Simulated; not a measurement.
## ZrO2 (Pca2_1): the host for defect calculations

Before any defect goes in: ZrO2 (Pca2_1) at rest, and how it screens a charge.

Calculated with an electronic-structure code; plane-wave PAW DFT, PBEsol; relaxation of the host's cell and atoms; PAW set soft_1, in the first sound run; inputs show where later runs differ.

### 1. The starting structure

The structure is orthorhombic, space group Pca2_1 (No. 29). The conventional cell has a = 5.283 Å, b = 5.075 Å, c = 5.101 Å, α = 90.00°, β = 90.00°, γ = 90.00°. Nearest to Zr lie 7 O at 2.04 to 2.27 Å. Nearest to O lie 4 Zr at 2.13 to 2.27 Å. Nearest to O lie 3 Zr at 2.04 to 2.16 Å. Farther neighbours and most contacts between anions are not listed.

### 2. Host cell relaxation

Cell and atoms are relaxed together, until forces and stress fall under their thresholds.

cell/input.yaml

```yaml
crystal:
  lattice:
    - [5.2834025, 0.0, 0.0]
    - [0.0, 5.0746665, 0.0]
    - [0.0, 0.0, 5.101108]
  atoms:
    - { symbol: Zr, position: [0.03027406, 0.73353745, 0.74905537] }
    - { symbol: Zr, position: [0.53027406, 0.26646255, 0.74905537] }
    - { symbol: Zr, position: [0.96972594, 0.26646255, 0.24905537] }
    - { symbol: Zr, position: [0.46972594, 0.73353745, 0.24905537] }
    - { symbol: O, position: [0.2298769, 0.46329811, 0.50083504] }
    - { symbol: O, position: [0.36503085, 0.93263965, 0.60611058] }
    - { symbol: O, position: [0.86503085, 0.06736035, 0.60611058] }
    - { symbol: O, position: [0.7298769, 0.53670189, 0.50083504] }
    - { symbol: O, position: [0.13496915, 0.93263965, 0.10611058] }
    - { symbol: O, position: [0.7701231, 0.53670189, 0.00083504] }
    - { symbol: O, position: [0.63496915, 0.06736035, 0.10611058] }
    - { symbol: O, position: [0.2701231, 0.46329811, 0.00083504] }
basis:
  ecutwfc: 420
  xc_grid: 2
hamiltonian:
  xc: pbesol
  pseudopotentials: { kind: paw, paw: { folder: soft_1 }, xc_functional: pbe }
kpoints:
  mp_grid: { grid: [5, 6, 6] }
scf:
  occupations: { method: fixed }
  max_iter: 100
relax:
  f_tol: 0.005
  max_steps: 60
  cell: {}
output:
  forces: true
  stress: true
checkpoint:
  write: "../cell.run"
  compress: false
  write_wavefunctions: false
  write_every: 100000
```

Launch:

```sh
$ dft run input.yaml --threads 8 --pin off --max-ram 22609MiB --backend cpu --events-out ev --progress --plain --runs-dir out
```

Numbers of over 12 decimals in the logs are rounded to 6 here.

What it wrote:

```text
[... repeated set-up lines and file paths are left out, and long positions are rounded to six places ...]
Engine: dft, aarch64-unknown-linux-gnu
Pseudopotentials: kind: paw
Pseudopotential: Zr, paw, valence charge 12, recommended cutoff 420 eV (normal), soft_1/Zr.paw
Pseudopotential: O, paw, valence charge 6, recommended cutoff 420 eV (normal), soft_1/O.paw
Functional definition: PBEsol
  exchange = pbesol_x
  correlation = pbesol_c
Crystal: 12 atoms, lattice volume = 136.768 Å³
Basis set: ecut = 420 eV, 2641 PW (Γ), exchange–correlation on 72×72×72 points (8 copies of the dense FFT grid, shifted against one another)
Bands: 60, of which v1, the nominal top of the filled ones, is band 48 counted from 1 (47 counted from 0)
Symmetry: 4 space group operations
Space group: Pca21 (ITA 29), of the structure as read, at distance tolerance 5.2e-5 Å
k-points: 48 of 180 (time reversal used)
Non-local potential: Zr, projectors of the file, l = 0: 3, l = 1: 2, l = 2: 2, l = 3: 1
Non-local potential: O, projectors of the file, l = 0: 2, l = 1: 2, l = 2: 1
PAW form: soft (Blöchl's): semilocal exchange-correlation on the pseudo side does not see the compensation charge
PAW frozen core: Zr, regenerated for the run's functional, and the local potential with it (the file was generated under x = pbe(κ = 0.804, μ = 0.219515), c = pbe(β = 0.066725))
PAW frozen core: O, regenerated for the run's functional, and the local potential with it (the file was generated under x = pbe(κ = 0.804, μ = 0.219515), c = pbe(β = 0.066725))
PAW one-centre angular grid: Zr, 590 points (default); XC on 64 Gauss nodes
PAW one-centre angular grid: O, 110 points (default); XC on 64 Gauss nodes
Initial density: superposition of atomic densities (chi_scale 0.1, normalization cell, long waves kept (reshape's long-wave potential 0.01 eV rms))
Initial wavefunctions: pseudopotential atomic-orbital guess
Functional: x = pbesol(κ = 0.804, μ = 0.123457), c = pbesol(β = 0.046)
SCF iter   1: F=—  HF=-21023.186348 eV  |F-HF|=—  |Δ(HF+E_count)|=         —  Δρ=5.18e-2  dr2=2.99e0  ethr=3.10e-3  ⟨swp⟩=3.1  Hψ=9434  notcnv=0  defer=362
preconditioner: auto → Resta (q_TF=auto, 2.572 Å⁻¹)  ε∞=4.2  [insulator: Δε(μ)=3.740 eV  Ē_g=16.671 eV  n_scr=32 (ndim 8)  ℏωp=29.8 eV  f_vac=0.000  ε∞_Penn≈4.2]
SCF iter   2: F=—  HF=-21023.036504 eV  |F-HF|=—  |Δ(HF+E_count)|=   1.50e-1  Δρ=3.08e-2  dr2=9.52e-1  ethr=3.10e-3  ⟨swp⟩=2.0  Hψ=3376  notcnv=0  defer=464
SCF iter   3: F=—  HF=-21023.025253 eV  |F-HF|=—  |Δ(HF+E_count)|=   1.13e-2  Δρ=1.35e-2  dr2=2.53e-1  ethr=9.92e-4  ⟨swp⟩=2.0  Hψ=3887  notcnv=0  defer=289
automatic band count: iteration 3 solves 57 bands in place of 60: the levels show a gap, and the empty bands left out lie too high to hold charge; the band table lists the bands solved (type scf.n_extra_bands for more)
SCF iter   4: F=—  HF=-21022.977403 eV  |F-HF|=—  |Δ(HF+E_count)|=   4.78e-2  Δρ=2.91e-3  dr2=9.03e-3  ethr=2.64e-4  ⟨swp⟩=2.0  Hψ=4336  notcnv=0  defer=335
SCF iter   5: F=—  HF=-21022.983004 eV  |F-HF|=—  |Δ(HF+E_count)|=   5.60e-3  Δρ=7.29e-4  dr2=6.00e-4  ethr=9.40e-6  ⟨swp⟩=2.0  Hψ=3930  notcnv=0  defer=336
SCF iter   6: F=—  HF=-21022.983219 eV  |F-HF|=—  |Δ(HF+E_count)|=   2.14e-4  Δρ=6.07e-4  dr2=4.13e-4  ethr=6.25e-7  ⟨swp⟩=2.0  Hψ=4211  notcnv=0  defer=331
SCF iter   7: F=—  HF=-21022.983160 eV  |F-HF|=—  |Δ(HF+E_count)|=   5.87e-5  Δρ=9.60e-5  dr2=1.11e-5  ethr=4.30e-7  ⟨swp⟩=2.0  Hψ=3971  notcnv=0  defer=173
SCF iter   8: F=—  HF=-21022.983098 eV  |F-HF|=—  |Δ(HF+E_count)|=   6.20e-5  Δρ=1.54e-5  dr2=2.65e-7  ethr=1.15e-8  ⟨swp⟩=2.0  Hψ=4097  notcnv=0  defer=147
SCF iter   9: F=-21022.983098 eV  HF=-21022.983098 eV  |F-HF|=2.19e-9  |Δ(HF+E_count)|=   3.20e-7  Δρ=2.72e-6  dr2=9.04e-9  ethr=1.04e-10  ⟨swp⟩=4.0  Hψ=9840  notcnv=0
SCF 1 converged in 9 iterations: F = -21022.983098 eV  dr2 = 9.04e-9
  greatest PAW one-centre occupation: 0.996 electrons in one spin orbital (limit 2), on the Zr atom at site 2 (counted from 0), in its partial waves of l = 0
relax step   1: F+E_penalty+E_count = -21022.98309829 eV  Δ(F+E_penalty+E_count) = +0.000e0 eV  max|allowed force component| = 5.918e-2 eV/Å  Δτ_max = 0.0000 Å  P = -3.419 GPa  Ω = 136.768 Å³  (9 SCF iters, dr2 threshold 1.00e-7 eV, accepted)
[... the SCF cycles and remarks between the steps are left out from here to the last step ...]
relax step   2: F+E_penalty+E_count = -21023.01014232 eV  Δ(F+E_penalty+E_count) = -2.704e-2 eV  max|allowed force component| = 4.196e-2 eV/Å  Δτ_max = 0.0053 Å  P = +0.862 GPa  Ω = 134.350 Å³  energy of the carried Pulay correction = +6.588e-3 eV  (5 SCF iters, dr2 threshold 1.20e-6 eV, accepted)
relax step   3: F+E_penalty+E_count = -21023.01047753 eV  Δ(F+E_penalty+E_count) = -3.352e-4 eV  max|allowed force component| = 3.025e-2 eV/Å  Δτ_max = 0.0035 Å  P = +0.032 GPa  Ω = 134.783 Å³  energy of the carried Pulay correction = +5.402e-3 eV  (4 SCF iters, dr2 threshold 1.20e-6 eV, accepted)
relax step   4: F+E_penalty+E_count = -21023.01126050 eV  Δ(F+E_penalty+E_count) = -7.830e-4 eV  max|allowed force component| = 6.117e-2 eV/Å  Δτ_max = 0.0131 Å  P = -0.030 GPa  Ω = 134.623 Å³  energy of the carried Pulay correction = +5.838e-3 eV  (7 SCF iters, dr2 threshold 5.72e-8 eV, accepted)
relax step   5: F+E_penalty+E_count = -21023.01159510 eV  Δ(F+E_penalty+E_count) = -3.346e-4 eV  max|allowed force component| = 2.009e-2 eV/Å  Δτ_max = 0.0037 Å  P = -0.026 GPa  Ω = 134.669 Å³  energy of the carried Pulay correction = +5.714e-3 eV  (5 SCF iters, dr2 threshold 2.34e-7 eV, accepted)
relax step   6: F+E_penalty+E_count = -21023.01169996 eV  Δ(F+E_penalty+E_count) = -1.049e-4 eV  max|allowed force component| = 2.221e-3 eV/Å  Δτ_max = 0.0011 Å  P = +0.004 GPa  Ω = 134.658 Å³  energy of the carried Pulay correction = +5.745e-3 eV  (5 SCF iters, dr2 threshold 2.52e-8 eV, accepted)
relax step   7: F+E_penalty+E_count = -21023.00643572 eV  Δ(F+E_penalty+E_count) = +5.264e-3 eV  max|allowed force component| = 2.105e-3 eV/Å  Δτ_max = 0.0000 Å  P = -0.073 GPa  Ω = 134.658 Å³  stress off target by 8.81e-2 GPa  SCF on the basis re-selected at this cell (its energy is not comparable with the rows above)  (6 SCF iters)
relax step   8: F+E_penalty+E_count = -21023.00657725 eV  Δ(F+E_penalty+E_count) = -1.415e-4 eV  max|allowed force component| = 7.192e-4 eV/Å  Δτ_max = 0.0006 Å  P = -0.002 GPa  Ω = 134.611 Å³  energy of the carried Pulay correction = +1.270e-4 eV  (4 SCF iters, dr2 threshold 1.94e-8 eV, accepted)
iter 1 solved again at ethr=2.01e-8 eV; its pass at ethr=3.10e-3 eV (dr2=1.93e-5 eV) is discarded
SCF iter   1: F=—  HF=-21023.006451 eV  |F-HF|=—  |Δ(HF+E_count)|=         —  Δρ=4.38e-6  dr2=1.12e-8  ethr=2.01e-8  ⟨swp⟩=3.0  Hψ=17444  notcnv=0  defer=480
SCF iter   2: F=—  HF=-21023.006439 eV  |F-HF|=—  |Δ(HF+E_count)|=   1.19e-5  Δρ=2.92e-6  dr2=4.99e-9  ethr=1.16e-11  ⟨swp⟩=3.0  Hψ=5414  notcnv=0  defer=438
SCF iter   3: F=—  HF=-21023.006439 eV  |F-HF|=—  |Δ(HF+E_count)|=   1.84e-9  Δρ=1.36e-6  dr2=2.35e-9  ethr=5.19e-12  ⟨swp⟩=2.0  Hψ=4150  notcnv=0  defer=438
SCF iter   4: F=—  HF=-21023.006439 eV  |F-HF|=—  |Δ(HF+E_count)|=  4.00e-11  Δρ=4.87e-7  dr2=1.58e-10  ethr=2.45e-12  ⟨swp⟩=2.0  Hψ=3720  notcnv=0  defer=438
SCF iter   5: F=-21023.006439 eV  HF=-21023.006439 eV  |F-HF|=3.64e-12  |Δ(HF+E_count)|=  2.91e-11  Δρ=2.45e-7  dr2=3.31e-11  ethr=1.00e-12  ⟨swp⟩=4.0  Hψ=8573  notcnv=0
SCF 9 converged in 5 iterations: F = -21023.006439 eV  dr2 = 3.31e-11
relax step   9: F+E_penalty+E_count = -21023.00643886 eV  Δ(F+E_penalty+E_count) = +1.384e-4 eV  max|allowed force component| = 6.893e-4 eV/Å  Δτ_max = 0.0000 Å  P = -0.003 GPa  Ω = 134.611 Å³  stress off target by 4.53e-3 GPa  SCF on the basis re-selected at this cell (its energy is not comparable with the rows above)  (5 SCF iters)
basis re-selected at this cell: Δ(F+E_penalty+E_count) = +1.384e-4 eV, ΔP = -0.001 GPa vs the last step (what re-selecting the basis moved, of the pressure what is left beyond the Pulay correction that the steps carried, after the strain that the cell walked [...]
SCF converged after 5 iterations
Free energy (F): -21023.006439 eV
Harris-Foulkes:  -21023.006439 eV  (|F-HF|=3.64e-12)
Internal energy: -21023.006439 eV  (E = F + TS)
E sigma→0 (E₀):  -21023.006439 eV
Fermi energy:    11.142298 eV
--- Per-component energies (eV) ---
  E_band       = -302.270510
  E_kinetic    = 2619.196374
  E_local      = -4590.182171  (includes V_loc(G=0)·N_el)
  E_nonlocal   = 714.931731
  E_hartree    = 1571.897347
  E_xc         = -1187.853679
  E_vxc        = -1465.361899  (∫ρ·V_xc dr)
  E_paw        = -12892.295761  (= ΣΔE_a)
  E_vpaw       = -724.655081  (= ΣTr[D̂ρ^β])
  E_aug_tail   = 0.006117  (compensation charges beyond the density's cutoff)
  E_ewald      = -7259.651583
  E_core_change = 0.945187  (= ΣΔE_core)
  E_smearing   = -0.000000  (= −TS)
  E_closure    = 0.000000  (closes the sum)
  Σ components = -21023.006439   (vs F -21023.006439, Δ=0.00e0)
--- Forces (eV/Å), atoms counted from 1 ---
  atom   1  Zr    -0.00006672     0.00068926    -0.00047264
  atom   2  Zr    -0.00006672    -0.00068926    -0.00047264
  atom   3  Zr     0.00006672    -0.00068926    -0.00047264
  atom   4  Zr     0.00006672     0.00068926    -0.00047264
  atom   5  O      0.00026193     0.00051681     0.00008849
  atom   6  O     -0.00027924     0.00026397     0.00038445
  atom   7  O     -0.00027924    -0.00026397     0.00038445
  atom   8  O      0.00026193    -0.00051681     0.00008849
  atom   9  O      0.00027924     0.00026397     0.00038445
  atom  10  O     -0.00026193    -0.00051681     0.00008849
  atom  11  O      0.00027924    -0.00026397     0.00038445
  atom  12  O     -0.00026193     0.00051681     0.00008849
  max |Σ_I F_I| component: 1.18e-6 eV/Å
--- Stress (GPa, compression-positive) ---
       -0.002627       0.000000       0.000000
        0.000000      -0.002132       0.000000
        0.000000       0.000000      -0.004528
  P = ⅓ Tr σ = -0.0031 GPa (-0.031 kbar)
--- Relaxed structure (7 steps of the walk, 7 accepted, 2 SCFs on fresh bases) ---
  F+E_penalty+E_count = -21023.00643886 eV   max|allowed force component| = 6.893e-4 eV/Å   (the final SCF, on the basis selected at the relaxed cell)
  cell:  # Å, volume = 134.6111 Å³
    - [5.256872, 0.0, 0.0]
    - [0.0, 5.050075, 0.0]
    - [0.0, 0.0, 5.070555]
  atoms:
    - { symbol: Zr, position: [0.031275, 0.732827, 0.747325] }
    - { symbol: Zr, position: [0.531275, 0.267173, 0.747325] }
    - { symbol: Zr, position: [0.968725, 0.267173, 0.247325] }
    - { symbol: Zr, position: [0.468725, 0.732827, 0.247325] }
    - { symbol: O, position: [0.231857, 0.461883, 0.500077] }
    - { symbol: O, position: [0.367140, 0.930045, 0.608599] }
    - { symbol: O, position: [0.867140, 0.069955, 0.608599] }
    - { symbol: O, position: [0.731857, 0.538117, 0.500077] }
    - { symbol: O, position: [0.132860, 0.930045, 0.108599] }
    - { symbol: O, position: [0.768143, 0.538117, 7.718973120736656e-5] }
    - { symbol: O, position: [0.632860, 0.069955, 0.108599] }
    - { symbol: O, position: [0.268143, 0.461883, 7.718973120736656e-5] }
```

Run time: 35 s. Hardware: 8 threads of Arm Neoverse V2, shared host; peak memory 0.79 GiB.

The steps of the relaxation:

```
step  energy less that of the first step (eV)  largest force component (eV/Å)  pressure (GPa)  volume (Å³)
   1                                   0.0000                          0.0592           -3.42       136.77
   2                                  -0.0270                          0.0420            0.86       134.35
   3                                  -0.0274                          0.0303            0.03       134.78
   4                                  -0.0282                          0.0612           -0.03       134.62
   5                                  -0.0285                          0.0201           -0.03       134.67
   6                                  -0.0286                          0.0022            0.00       134.66
   7                                  -0.0233                          0.0021           -0.07       134.66
   8                                  -0.0235                          0.0007            0.00       134.61
  9*                                  -0.0233                          0.0007            0.00       134.61
```

Relaxation steps marked * repeat the geometry before them on a plane-wave basis chosen anew for their cell, so energy and pressure can jump there. The log counts 2 steps on a newly chosen plane-wave basis, not all of them marked here; energy and pressure can jump at such steps.

The run keeps the 4 symmetry operations that it works with, so distortions that break them were not tested.

```csv
"conventional cell, symmetrised",before,after,change
a (Å),5.283,5.257,-0.5 %
b (Å),5.075,5.050,-0.5 %
c (Å),5.101,5.071,-0.6 %
volume (Å³/atom),11.40,11.22,-1.6 %
```

The atoms that moved most (Å, as changes of fractional coordinates times the final cell):

```
atom      dx      dy      dz  length
  O6   0.011  -0.013   0.013   0.021
  O9  -0.011  -0.013   0.013   0.021
 O11  -0.011   0.013   0.013   0.021
  O7   0.011   0.013   0.013   0.021
  O8   0.010   0.007  -0.004   0.013
 O10  -0.010   0.007  -0.004   0.013
  O5   0.010  -0.007  -0.004   0.013
 O12  -0.010  -0.007  -0.004   0.013
```

This step gave:

```
pressure : -0.003096 GPa
```

The relaxation ends with a largest force component of 6.9e-4 eV/Å and a pressure of 0.00 GPa.

(Part 1 of 4 ends here.)

[Logs are printed without paths, hosts, clocks, repeated set-up lines and the standing remarks that a program may print on its own settings, such as how far it seeks lower states.]

[Hosts, paths, dates, database ids (printed as entryN), source tags and the programs' standing remarks are cut or masked in the printed files.]

[Runs of the host that timed out are not shown.]

[For some hosts the program warned that the k-mesh of the response run may be too coarse for force constants and the static dielectric constant; such warnings are not always shown.]
